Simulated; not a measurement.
# Self-trapping of an added hole in Li2S (Fm-3m), part 2 of 2

Aim: find out whether an added hole stays on one S atom in Li2S (Fm-3m) by distorting the lattice there, how its energy compares with the band edge, and how the answer depends on the level of theory. The model is a cell of 81 host atoms.

Plane-wave PAW DFT, PBE0 form with 0.35 exact exchange; relaxation of all atoms of a supercell at fixed charge in a uniform background; PAW set soft_1.

So far. Step 2 (Relaxation with the hole, PBE0 (α = 0.35)): The sizes of the moments in the atoms' spheres add to about 0.8 μB, shared by about 28 atoms in effect: the carrier has spread out.

In doubt: a hybrid run on one k-point (step 4), which bears on gaps, levels and energies; the hybrid run may have settled on a false gap or state (in some of the runs), so the values of those runs are not to be relied on.

## (4) States in the gap, PBE0 (α = 0.35)

Level of this step: plane-wave PAW DFT, PBE0 form with 0.35 exact exchange; single point of a supercell at fixed charge in a uniform background; PAW set soft_1.

A single point on the relaxed atoms asks for the levels and how far each is spread.

qp1_M1_trap.hyb/input.yaml

```yaml
crystal:
  checkpoint: "../qp1_M1_trap.hrelax.run"
  host: checkpoint
total_charge: 1
basis:
  ecutwfc: 420
  xc_grid: 2
hamiltonian:
  xc: { preset: pbe0, exx: 0.35 }
  pseudopotentials: { kind: paw, paw: { folder: soft_1 } }
kpoints:
  mp_grid: { grid: [1, 1, 1] }
magnetization:
  spin_polarized: true
  initial_magnetization: 1
  spin_locking: { lock_magnetization: hard }
scf:
  occupations: { method: fixed }
  max_iter: 80
output:
  forces: true
  charged_corrections:
    epsilon: 3.96
    static_epsilon: 7.46
    defect_position: [0.666667, 0.333333, 0.666667]
  eigenvalues: true
  eigenstates: { localisation: true }
  populations: true
  efg: {}
  write_density: true
  write_potential: true
  volumetric_format: npy
checkpoint:
  read: "../qp1_M1_trap.hrelax.run"
  write: "../qp1_M1_trap.hyb.run"
  compress: false
  write_wavefunctions: true
  write_every: 100000
```

Started as:

```sh
dft run input.yaml --threads 8 --pin off --max-ram 17899MiB --backend cpu --events-out ev --progress --plain --runs-dir out
```

Numbers of over 12 decimals in the logs are rounded to 6 here.

What it wrote:

```text
[...]
crystal.checkpoint: the structure is that of <dir>, a `relax` run, at its step 7: its result, under {"exchange":"pbe","correlation":"pbe","exx":{"coeff":0.35,"omega":null}} at a charge of 1 e; 81 atoms read, 1 with a starting moment; [...]
[...]
Crystal: 81 atoms, lattice volume = 1253.823 Å³
Basis set: ecut = 420 eV, 24357 PW (Γ), exchange–correlation on 162×162×162 points (8 copies of the dense FFT grid, shifted against one another)
Bands: 243, of which v1, the nominal top of the filled ones, is band 162 counted from 1 (161 counted from 0)
Symmetry: 1 space group operations
[...]
k-points: 1
[...]
Stability of the state it starts from, as read at its close in the collinear treatment: not read, because the functional holds exact exchange (a hybrid, or Hartree-Fock), whose exchange loop this test does not read (fock_operator); its run was given moments
[...]
Frozen-core exchange: fock
[...]
SCF iter   2: F=-35561.579785 eV  HF=-35561.579785 eV  |F-HF|=1.48e-8  |Δ(HF+E_count)|=   8.98e-8  Δρ=1.66e-6 (↑3.61e-7 ↓1.66e-6)  dr2=7.94e-8  dr2_m=9.79e-9  M=1.000 μB ∫|m|=1.264 μB  ethr=1.17e-11  ⟨swp⟩=4.0  Hψ=1201  notcnv=0  defer=18
SCF 1 converged in 2 iterations: F = -35561.579785 eV  dr2 = 7.94e-8
[...]
hybrid outer 1: dexx = +2.004e-7 eV, tail = 1.99e-7 eV
[...]
SCF 2 converged in 17 iterations: F = -35561.579788 eV  dr2 = 9.51e-11
[...]
atom  58  Li V_zz =    -0.006802   η = 0.7428   by run symmetry: allowed
[...]
atom  62  Li V_zz =    -0.006967   η = 0.7244   by run symmetry: allowed
[...]
atom  68  Li V_zz =    -0.006848   η = 0.7722   by run symmetry: allowed
[...]
atom  71  Li V_zz =    -0.006971   η = 0.7345   by run symmetry: allowed
[...]
atom  72  S  V_zz =    +1.685020   η = 0.0028   by run symmetry: allowed
[...]
--- Charged-cell corrections in eV (Makov–Payne, q = +1.000 e, ε = 3.960 of the electrons, 7.460 with the ions) ---
[...]
E_corr1          = +0.486991  (monopole, q²α_M/2εL)
  F Makov-Payne    = n/a  (the rows are of the electrons' constant alone; dft place-levels tells what screens the charge)
[...]
--- Band table (eV) ---
[...]
--- Löwdin populations: 81 sites ---
  site symbol       q [e]    m [muB]
     0     Li      2.3506    -0.0015
     1     Li      2.3506    -0.0015
[...]
14      S      7.1376     0.0416
[...]
30     Li      2.3506    -0.0015
[...]
33     Li      2.3506    -0.0015
[...]
39     Li      2.3506    -0.0015
[...]
43     Li      2.3506    -0.0015
[...]
57     Li      2.3506    -0.0015
  [... 3 atoms left out ...]
    61     Li      2.3506    -0.0015
  [... 5 atoms left out ...]
    67     Li      2.3506    -0.0015
  [... 2 atoms left out ...]
    70     Li      2.3506    -0.0015
    71      S      7.1381     0.0411
  [... 9 atoms left out ...]
  spilling = 0.010366 (of n_electrons = 323.000000)
[key lines of the parts left out:]
Magnetization: 1.0000 μB (162.0000 up, 161.0000 down)
Free energy (F): -35561.579788 eV
Fermi energy:    0.747917 (↑ 0.731034, ↓ 0.747917) eV
```

Wall time 3.8 min (8 threads of Arm Neoverse V2, shared host); peak memory 3.7 GiB.

States next to the filling edge at the first k-point, on the run's own zero (eigenstates.tsv). The participation number counts the atoms that a state is spread over, of 81; bands count from 0.

| spin | band | energy (eV) | occupation | participation | largest share on | share |
| --- | --- | --- | --- | --- | --- | --- |
| down | 155 | 0.498 | 1.00 | 19.6 | S27 | 0.11 |
| down | 156 | 0.498 | 1.00 | 19.6 | S36 | 0.09 |
| down | 157 | 0.500 | 1.00 | 19.5 | S60 | 0.07 |
| down | 158 | 0.500 | 1.00 | 19.5 | S63 | 0.09 |
| down | 159 | 0.731 | 1.00 | 39.9 | S3 | 0.03 |
| down | 160 | 0.748 | 1.00 | 39.8 | S3 | 0.03 |
| down | 161 | 1.926 | 0.00 | 39.7 | S21 | 0.03 |
| down | 162 | 7.332 | 0.00 | 60.6 | Li5 | 0.02 |
| down | 163 | 7.333 | 0.00 | 60.7 | Li31 | 0.02 |
| down | 164 | 7.339 | 0.00 | 67.9 | Li5 | 0.02 |
| down | 165 | 7.340 | 0.00 | 66.2 | Li4 | 0.02 |
| up | 156 | 0.288 | 1.00 | 31.5 | S81 | 0.07 |
| up | 157 | 0.288 | 1.00 | 29.8 | S18 | 0.06 |
| up | 158 | 0.288 | 1.00 | 30.1 | S27 | 0.06 |
| up | 159 | 0.682 | 1.00 | 39.6 | S3 | 0.03 |
| up | 160 | 0.714 | 1.00 | 39.9 | S3 | 0.03 |
| up | 161 | 0.731 | 1.00 | 39.8 | S3 | 0.03 |
| up | 162 | 7.333 | 0.00 | 68.0 | Li58 | 0.02 |
| up | 163 | 7.335 | 0.00 | 66.3 | Li4 | 0.02 |
| up | 164 | 7.335 | 0.00 | 66.1 | Li7 | 0.02 |
| up | 165 | 7.335 | 0.00 | 68.2 | Li34 | 0.02 |
| up | 166 | 7.339 | 0.00 | 60.7 | Li26 | 0.02 |

Under PBE0 form with 0.35 exact exchange at the zone centre alone, the highest filled state is spin down, spread over 40 of 81 atoms, and the lowest empty one, 1.18 eV above it, is spin down, spread over 40 of 81 atoms.

Valence electrons by atom (Löwdin), nearest atoms first, with the excess over far atoms of the same element, which can also hold differences between inequivalent host sites (the log counts sites from 0):

| atom | distance from the centre (Å) | electrons | excess |
| --- | --- | --- | --- |
| S72 | 0.00 | 7.138 | 0.000 |
| Li31 | 2.46 | 2.351 | 0.000 |
| Li58 | 2.46 | 2.351 | 0.000 |
| Li71 | 2.47 | 2.351 | 0.000 |
| Li44 | 2.47 | 2.351 | 0.000 |
| Li68 | 2.47 | 2.351 | 0.000 |
| Li62 | 2.47 | 2.351 | 0.000 |
| Li40 | 2.47 | 2.351 | 0.000 |

Spin density in the ac plane at fractional y = 0.333, through the centre, with atoms of S within 0.45 Å of it.

Ten even steps from '0' (-0.43 × 1e-3 e/Å³) to '9' (6.23 × 1e-3 e/Å³), each cell a mean:
```
5520000000255300000001464100000003
7852000000258731000001488410000002
1332000000012321000000123210000000
0000000000000000000000000000000000
0000000011100000000111000000000111
2000000124531000000245410000001354
6200000015983100000148941000000279
2000000000121000000001210000000002
5420000000255200000001453100000003
7852000000258731000001488410000002
1332000000012321000000123210000000
0000000000000000000000000000000000
0000000011100000000111000000000111
2000000124531000000245410000001354
6200000015973000000148941000000279
2000000000121000000001210000000002
5420000000255200000001453100000003
7852000000258731000001488410000002
1332000000012321000000123210000000
0000000000000000000000000000000000
0000000011100000000111000000000111
2000000124531000000245310000001354
6200000015973000000148941000000279
2000000000121000000001210000000002
```
Columns run along a (12.1 Å), rows up along c (12.1 Å). Atoms in or near the plane, at fractional coordinates: S at (0.00, 0.00), S at (0.00, 0.33), S at (0.00, 0.67), S at (0.33, 0.00), S at (0.33, 0.33), S at (0.33, 0.67), S at (0.67, 0.00), S at (0.67, 0.33), S at (0.67, 0.67).

Valence density in the ac plane at fractional y = 0.333, through the centre, with atoms of S within 0.45 Å of it. It is the smooth field of the valence electrons, not physical close to the nuclei.

Ten even steps from '0' (0.1 e/Å³) to '9' (1.1 e/Å³), each cell a mean:
```
6894100015977962000138869731000269
7874100001368852000013588631000024
1222100000012221000000122210000000
0000000000000000000000000000000000
0000000011000000000011000000000110
2100000134431000001244420000002344
8520000259997310001489984100002699
4962000149747831000379469510002695
6894100015977962000148869731000269
7874100001368852000012578631000024
1222100000012221000000122210000000
0000000000000000000000000000000000
0000000001000000000011000000000110
2100000134431000001244420000002344
8520000259996310001389984100002699
4962000149747831000379469510002695
6894100015977962000148869731000269
7874100001368852000012588631000024
1222100000012221000000122210000000
0000000000000000000000000000000000
0000000011000000000011000000000110
2100000134431000001244320000002344
8520000259997310001489984100002699
4962000149747831000379469510002695
```
Columns run along a (12.1 Å), rows up along c (12.1 Å). Atoms in or near the plane, at fractional coordinates: S at (0.00, 0.00), S at (0.00, 0.33), S at (0.00, 0.67), S at (0.33, 0.00), S at (0.33, 0.33), S at (0.33, 0.67), S at (0.67, 0.00), S at (0.67, 0.33), S at (0.67, 0.67).

Electrostatic potential energy in the ac plane at fractional y = 0.333, through the centre, with atoms of S within 0.45 Å of it. With pseudopotentials it is smooth inside the atoms' cores, unlike the true potential.

Values in eV, 13 rows by 16 columns, each cell a mean:
```
-28  -6   5   4  -2 -25 -17   4   4   3 -18 -26   1   4   4 -10
  4   4   5   2   3   5   4   5   3   2   5   3   5   4   2   4
  5   2   3   5   4   5   3   2   5   4   5   4   2   4   5   4
-13   3   3   4 -17 -20   1   3   5  -8 -24  -5   4   4   1 -24
-33  -6   5   5 -11 -32 -19   5   5  -1 -28 -30   2   5   4 -21
 -3   2   5   2   4   0  -1   5   2   3   2  -3   4   4   2   4
  5   3   4   4   4   5   4   4   5   4   5   4   3   5   4   5
 -2   3   3   4  -8  -7   3   2   5  -2 -11   2   2   4   2 -11
-31  -3   5   5 -19 -33 -14   5   5  -6 -33 -25   3   5   2 -29
-16  -3   4   2   3 -12 -10   4   3   3  -6 -15   2   4   3  -1
  5   4   5   3   3   5   4   5   4   3   5   5   5   5   3   4
  4   2   3   5   1   3   3   2   5   2   1   4   1   4   4   0
-24   2   5   4 -22 -29  -5   5   5 -10 -32 -15   4   5   0 -31
```
Columns run along a (12.1 Å; values clipped at the 3rd and 97th percentile), rows up along c (12.1 Å). Atoms in or near the plane, at fractional coordinates: S at (0.00, 0.00), S at (0.00, 0.33), S at (0.00, 0.67), S at (0.33, 0.00), S at (0.33, 0.33), S at (0.33, 0.67), S at (0.67, 0.00), S at (0.67, 0.33), S at (0.67, 0.67).

Uncorrected and at zero smearing, the relaxed cell lies 0.39 eV below the carrier in the undistorted cell.

No level is given here: the program refused to align this charged cell with the host.

## (5) Relaxing again with PBE

As a control, the same structure relaxes without exact exchange or U. The start is the structure of PBE0 (α = 0.35), where the carrier had already spread, so this step is a weak test of trapping.

qp1_M1_trap.semirelax/input.yaml

```yaml
crystal:
  checkpoint: "../qp1_M1_trap.hrelax.run"
  host: checkpoint
total_charge: 1
basis:
  ecutwfc: 420
  xc_grid: 2
hamiltonian:
  xc: pbe
  pseudopotentials: { kind: paw, paw: { folder: soft_1 } }
kpoints:
  mp_grid: { grid: [1, 1, 1] }
magnetization:
  spin_polarized: true
  initial_magnetization: 1
  spin_locking: { lock_magnetization: hard }
scf:
  occupations: { method: fermi_dirac, width: 0.01 }
  max_iter: 80
output:
  forces: true
  charged_corrections:
    epsilon: 3.96
    static_epsilon: 7.46
    defect_position: [0.666667, 0.333333, 0.666667]
relax:
  f_tol: 0.02
  max_steps: 60
  escape_saddle: false
checkpoint:
  read: "../qp1_M1_trap.hrelax.run"
  write: "../qp1_M1_trap.semirelax.run"
  compress: false
  write_wavefunctions: true
  write_every: 100000
```

Run time: 11 s. Hardware: 8 threads; peak memory 2.1 GiB; 82 s of CPU time.

The forces were under the threshold from the start, so no atom moved.

From the single point at the end of this step. The sizes of the moments in the atoms' spheres add to about 0.7 μB, shared by about 28 atoms in effect: the carrier has spread out.

No level is given here: the program refused to align this charged cell with the host.

## (6) All levels of theory side by side

| level of theory | atoms | atoms that share the moment | localised | time for the trial state |
| --- | --- | --- | --- | --- |
| PBE0 (α = 0.35) † | relaxed | about 28 | no | 24 min |
| PBE | relaxed | about 28 | no | 22 s |

† Here the hybrid relaxation or its single point carries a warning about the state that it reached (a narrow gap in its semilocal warm-up or between frontier levels), so a lower state with the carrier may exist.

## (7) Summary of results

```json
{
 "carrier localised (PBE)": "no",
 "state found, lowest state in doubt (PBE0 (α = 0.35))": "spread out"
}
```

**Reading.** With PBE0 (α = 0.35) the hole did not stay localised from this start: it is shared by about 28 of the 81 atoms in effect. The hybrid relaxation or its single point carries a warning about the state that it reached (a narrow gap in its semilocal warm-up or between frontier levels), so a lower state with the carrier may exist; the numbers describe the state found. It spreads at every relaxed level of theory in the table. Semilocal functionals favour spread carriers, so their answer alone decides nothing. The point with the carrier in the undistorted cell ran without the search for lower states. One trial site was relaxed, so another site or form can lie lower. What this leaves open: sampling at the zone centre alone can move energies of charged and open-shell states by tenths of an eV or more in cells of this size.

[Logs are printed without paths, hosts, clocks, repeated set-up lines and the standing remarks that a program may print on its own settings, such as how far it seeks lower states.]

[Hosts, paths, dates, database ids (printed as entryN), source tags and the programs' standing remarks are cut or masked in the printed files.]

[For some hosts the program warned that the k-mesh of the response run may be too coarse for force constants and the static dielectric constant; such warnings are not shown here.]
